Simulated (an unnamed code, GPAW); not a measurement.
# Accuracy in the optics of TaCuP2 (model structure)

Settings are changed, step by step, from a base run on TaCuP2 (model structure). The structure is a model built here, which may or may not match a known phase. It was built so: All N replaced by P in the R-3m structure of TaCuN2. The cell is first relaxed with the unnamed code.

Program: GPAW 26.7.0. Level of theory: DFT, PBE, plane-wave PAW (GPAW data sets), scalar-relativistic, RPA, optical limit. Results are calculated unless marked as measured.

Report form: the programs' logs are mostly left out.

## (1) The structure

The structure is trigonal, space group R-3m (No. 166). The conventional cell has a = 3.594 Å, b = 3.594 Å, c = 19.983 Å, α = 90.00°, β = 90.00°, γ = 120.00°. Nearest to Ta lie 6 P at 2.28 Å. Cu has 2 P at 2.38 Å nearest. P has 3 Ta at 2.28 Å and 1 Cu at 2.38 Å nearest. All N replaced by P in the R-3m structure of TaCuN2. Farther neighbours are not listed.

Structure file:

```cif
data_structure
_symmetry_space_group_name_H-M 'R-3m:H'
_symmetry_Int_Tables_number 166
_cell_length_a 3.5937
_cell_length_b 3.5937
_cell_length_c 19.9830
_cell_angle_alpha 90.000
_cell_angle_beta 90.000
_cell_angle_gamma 120.000
_cell_volume 223.50
loop_
_atom_site_label
_atom_site_type_symbol
_atom_site_symmetry_multiplicity
_atom_site_Wyckoff_symbol
_atom_site_fract_x
_atom_site_fract_y
_atom_site_fract_z
_atom_site_occupancy
Ta1 Ta 3 b 0.66667 0.33333 0.83333 1
Cu1 Cu 3 a 0.00000 0.00000 0.00000 1
P1 P 6 c 0.00000 0.00000 0.88100 1
```

## (2) Relaxation

Spectra hang on bond lengths, so the cell is first brought to its minimum.

This step: DFT, PBE, plane-wave PAW, default files, scalar-relativistic, relaxation (unnamed code).

File input.yaml:

```yaml
crystal:
  lattice:
    - [1.7968432415, 1.0374079292, 6.6610018]
    - [-1.7968432415, 1.0374079292, 6.6610018]
    - [0.0, -2.0748158583, 6.6610018]
  atoms:
    - { symbol: Ta, position: [0.5, 0.5, 0.5] }
    - { symbol: Cu, position: [0.0, 0.0, 0.0] }
    - { symbol: P, position: [0.881, 0.881, 0.881] }
    - { symbol: P, position: [0.119, 0.119, 0.119] }
kpoints:
  mp_grid: { grid: [7, 7, 7] }
scf:
  occupations: { method: fermi_dirac, width: 0.05 }
hamiltonian:
  xc: pbe
output:
  forces: true
  stress: true
relax:
  f_tol: 0.02
  max_steps: 50
  cell: {}
```

Run with:

```bash
dft run input.yaml --threads 1 --pin off --max-ram 4096MiB --backend cpu --events-out ev --progress --plain --runs-dir out
```

Elapsed: 66 s, on 1 thread of Arm Neoverse V1, shared host; peak memory 0.4 GiB.

Step by step:

| step | energy less that of the first step (eV) | largest force component (eV/Å) | pressure (GPa) | volume (Å³) |
| --- | --- | --- | --- | --- |
| 1 | 0.0000 | 7.3471 | 30.61 | 74.50 |
| 2 | -2.7931 | 3.3359 | 8.21 | 80.70 |
| 3 | -3.6450 | 0.0569 | 0.10 | 80.79 |
| 4 | -3.7179 | 0.0036 | -1.81 | 81.23 |
| 5 | -3.9490 | 0.5046 | -4.46 | 77.75 |
| 6 | -4.1160 | 0.3234 | -3.03 | 72.21 |
| 7 | -4.1337 | 0.1915 | 0.78 | 70.21 |
| 8 | -4.1349 | 0.0995 | 0.14 | 69.57 |
| 9 | -4.1371 | 0.0045 | 0.05 | 70.12 |
| 10 | -4.1371 | 0.0007 | 0.00 | 70.12 |
| 11* | -4.1545 | 0.0015 | 0.36 | 70.12 |
| 12 | -4.1552 | 0.0040 | 0.02 | 70.14 |
| 13 | -4.1552 | 0.0000 | 0.00 | 70.13 |
| 14* | -4.1553 | 0.0000 | 0.00 | 70.13 |

Relaxation steps marked * repeat the geometry before them on a plane-wave basis chosen anew for their cell, so energy and pressure can jump there.

The run keeps the 12 symmetry operations that it works with, so distortions that break them were not tested.

| cell as run | before | after | change |
| --- | --- | --- | --- |
| a (Å) | 6.977 | 8.049 | +15.4 % |
| b (Å) | 6.977 | 8.049 | +15.4 % |
| c (Å) | 6.977 | 8.049 | +15.4 % |
| α (°) | 29.85 | 23.04 | -22.8 % |
| β (°) | 29.85 | 23.04 | -22.8 % |
| γ (°) | 29.85 | 23.04 | -22.8 % |
| volume (Å³/atom) | 18.62 | 17.53 | -5.9 % |

The atoms that moved most (Å, as changes of fractional coordinates times the final cell):

| atom | dx | dy | dz | length |
| --- | --- | --- | --- | --- |
| P3 | 0.000 | 0.000 | 0.583 | 0.583 |
| P4 | 0.000 | 0.000 | -0.583 | 0.583 |

The relaxed structure:

```cif
data_structure
_symmetry_space_group_name_H-M 'P 1'
_symmetry_Int_Tables_number 1
_cell_length_a 8.0490
_cell_length_b 8.0490
_cell_length_c 8.0490
_cell_angle_alpha 23.045
_cell_angle_beta 23.045
_cell_angle_gamma 23.045
_cell_volume 70.13
loop_
_atom_site_label
_atom_site_type_symbol
_atom_site_fract_x
_atom_site_fract_y
_atom_site_fract_z
_atom_site_occupancy
Ta1 Ta 0.50000 0.50000 0.50000 1
Cu2 Cu 0.00000 0.00000 0.00000 1
P3 P 0.90583 0.90583 0.90583 1
P4 P 0.09417 0.09417 0.09417 1
```

The relaxation ends with a largest force component of 1.1e-5 eV/Å and a pressure of 0.00 GPa.

## (3) Ground state

The self-consistent density comes first; it also tells whether there is a gap, which decides the occupations and the need for a Drude term.

This step: DFT, PBE, plane-wave PAW (GPAW data sets), scalar-relativistic, ground state (GPAW 26.7.0).

File gs.py:

```python
from ase import Atoms
from ase.dft.bandgap import bandgap
from gpaw import GPAW, PW, FermiDirac

atoms = Atoms(['Ta', 'Cu', 'P', 'P'],
              cell=[[1.607793327098, 0.928259910201, 7.831980853900],
                    [-1.607793327098, 0.928259910201, 7.831980853900],
                    [0.000000000000, -1.856519820402, 7.831980853900]],
              scaled_positions=[[0.500000000000, 0.500000000000, 0.500000000000],
                                [0.000000000000, 0.000000000000, 0.000000000000],
                                [0.905827552900, 0.905827552900, 0.905827552900],
                                [0.094172447100, 0.094172447100, 0.094172447100]],
              pbc=[True, True, True])
atoms.calc = GPAW(mode=PW(500), xc='PBE', kpts={'size': (8, 8, 8), 'gamma': True},
                  occupations=FermiDirac(0.05), maxiter=150, txt='gs.txt')
print('energy (eV)', atoms.get_potential_energy())
print('Fermi level (eV)', atoms.calc.get_fermi_level())
print('valence electrons', atoms.calc.get_number_of_electrons())
print('gap (eV)', bandgap(atoms.calc, output=None)[0])
print('direct gap (eV)', bandgap(atoms.calc, direct=True, output=None)[0])
atoms.calc.write('gs.gpw')
```

Run with:

```bash
OMP_NUM_THREADS=1 python gs.py
```

Read-outs, printed or worked out from the files:

```
energy       : -25.16 eV
Fermi energy : 7.618 eV
electrons    : 34
```

There are states at the Fermi level within the smearing, so the occupations stay smeared and the carriers get a Drude term.

## (4) Bands for the response

The response needs many more empty bands than the density does.

This step: DFT, PBE, plane-wave PAW (GPAW data sets), scalar-relativistic, bands at fixed density (GPAW 26.7.0).

File nscf.py:

```python
from ase.dft.bandgap import bandgap
from gpaw import GPAW, FermiDirac

calc = GPAW('gs.gpw').fixed_density(kpts={'size': (11, 11, 11), 'gamma': True}, nbands=58, convergence={'bands': 52},
                                    occupations=FermiDirac(0.05), txt='nscf.txt')
print('gap (eV)', bandgap(calc, output=None)[0])
print('direct gap (eV)', bandgap(calc, direct=True, output=None)[0])
print('top band over the Fermi level (eV)', min(calc.get_eigenvalues(kpt=k)[51] for k in range(len(calc.get_ibz_k_points()))) - calc.get_fermi_level())
calc.write('full.gpw', mode='all')
```

Run with:

```bash
OMP_NUM_THREADS=1 python nscf.py
```

## (5) Dielectric function, RPA

Transitions between filled and empty bands, summed over the zone, give the optical response, so mesh, band count and broadening shape it.

The induced potential is part of this response.

This step: DFT, PBE, plane-wave PAW (GPAW data sets), scalar-relativistic, RPA, optical limit (GPAW 26.7.0).

File df.py:

```python
from gpaw.response.df import DielectricFunction

df = DielectricFunction('full.gpw', frequencies={'type': 'nonlinear', 'domega0': 0.03, 'omega2': 8},
                        ecut=60,
                        eta=0.1,
                        nbands=52,
                        rate=0.1,
                        txt='df.txt')
for direction in ['x', 'z']:
    df.get_dielectric_function(xc='RPA', direction=direction, filename=f'df_{direction}.csv')
```

Run with:

```bash
OMP_NUM_THREADS=1 python df.py
```

The Im ε has structure finer than the step of the table below, so its rows give means over 1 eV, whole bins alone (the curve runs from 0.305 to 21.9 eV). Peaks (eV: height): E ∥ x 1.5: 33.2; E ∥ z 3.0: 15.3.

Sum at mesh points, not converged in k. The Im ε by photon energy; means over each step:

| photon energy (eV) | E ∥ x | E ∥ z |
| --- | --- | --- |
| 1 | 24.0 | 7.00 |
| 2 | 22.3 | 10.2 |
| 3 | 12.9 | 13.6 |
| 4 | 8.25 | 12.1 |
| 5 | 7.40 | 8.39 |
| 6 | 6.36 | 8.63 |
| 7 | 4.41 | 7.72 |
| 8 | 4.34 | 6.04 |
| 9 | 3.70 | 3.73 |
| 10 | 2.29 | 2.41 |
| 11 | 1.87 | 1.64 |
| 12 | 1.55 | 1.40 |
| 13 | 1.35 | 1.13 |
| 14 | 1.14 | 0.924 |
| 15 | 0.898 | 0.638 |
| 16 | 0.725 | 0.581 |
| 17 | 0.630 | 0.550 |
| 18 | 0.551 | 0.552 |
| 19 | 0.419 | 0.463 |
| 20 | 0.347 | 0.325 |
| 21 | 0.328 | 0.261 |

## (6) ALDA kernel

ALDA on top of RPA lets exchange and correlation respond too.

This step: DFT, PBE, plane-wave PAW (GPAW data sets), scalar-relativistic, linear-response TDDFT with the ALDA kernel, optical limit (GPAW 26.7.0).

Changes to df.py since step 5:

```diff
@@ -9,2 +9,2 @@
 for direction in ['x', 'z']:
-    df.get_dielectric_function(xc='RPA', direction=direction, filename=f'df_{direction}.csv')
+    df.get_dielectric_function(xc='ALDA', direction=direction, filename=f'df_{direction}.csv')
```

Run with:

```bash
OMP_NUM_THREADS=1 python df.py
```

The Im ε, E ∥ x has structure finer than the step of the table below, so its rows give means over 1 eV, whole bins alone (the curve runs from 0.305 to 21.9 eV). Peaks (eV: height): base run 1.5: 33.2; ALDA kernel 1.5: 34.1.

The runs together, line E ∥ x. Table of Im ε, E ∥ x by photon energy; means over each step:

| photon energy (eV) | base run | ALDA kernel |
| --- | --- | --- |
| 1 | 24.0 | 24.5 |
| 2 | 22.3 | 22.7 |
| 3 | 12.9 | 13.0 |
| 4 | 8.25 | 8.25 |
| 5 | 7.40 | 7.46 |
| 6 | 6.36 | 6.37 |
| 7 | 4.41 | 4.42 |
| 8 | 4.34 | 4.35 |
| 9 | 3.70 | 3.79 |
| 10 | 2.29 | 2.36 |
| 11 | 1.87 | 1.97 |
| 12 | 1.55 | 1.62 |
| 13 | 1.35 | 1.39 |
| 14 | 1.14 | 1.17 |
| 15 | 0.898 | 0.936 |
| 16 | 0.725 | 0.731 |
| 17 | 0.630 | 0.634 |
| 18 | 0.551 | 0.524 |
| 19 | 0.419 | 0.392 |
| 20 | 0.347 | 0.323 |
| 21 | 0.328 | 0.293 |

## (7) What came out

**Reading.** The carriers' damping of 0.1 eV is typed, not computed; it shapes the response at the lowest energies. Spin-orbit coupling is left out although heavy atoms are present. In this version of GPAW the matrix elements of the optical limit are incomplete, which can lower ε − 1 by up to a tenth where first-row anions or d states rule, and shift it by more in d metals. GPAW's carrier term has the form −ωp²/(ω + i·rate)², which damps like twice the rate and fails at low energy, so the curves leave the lowest energies out. In the base run the sum runs over mesh points 0.21 Å⁻¹ apart with no interpolation, so peaks are partly noise of the mesh, and the Drude plasma energy, a sum over the Fermi surface, isn't converged.

[Machine, clock and banner lines and Python warnings are left out of the logs.]

[Logs are printed without paths, hosts, clocks, repeated set-up lines and the standing remarks that a program may print on its own settings, such as how far it seeks lower states.]

[Hosts, paths, dates, database ids (printed as entryN), source tags and the programs' standing remarks are cut or masked in the printed files.]
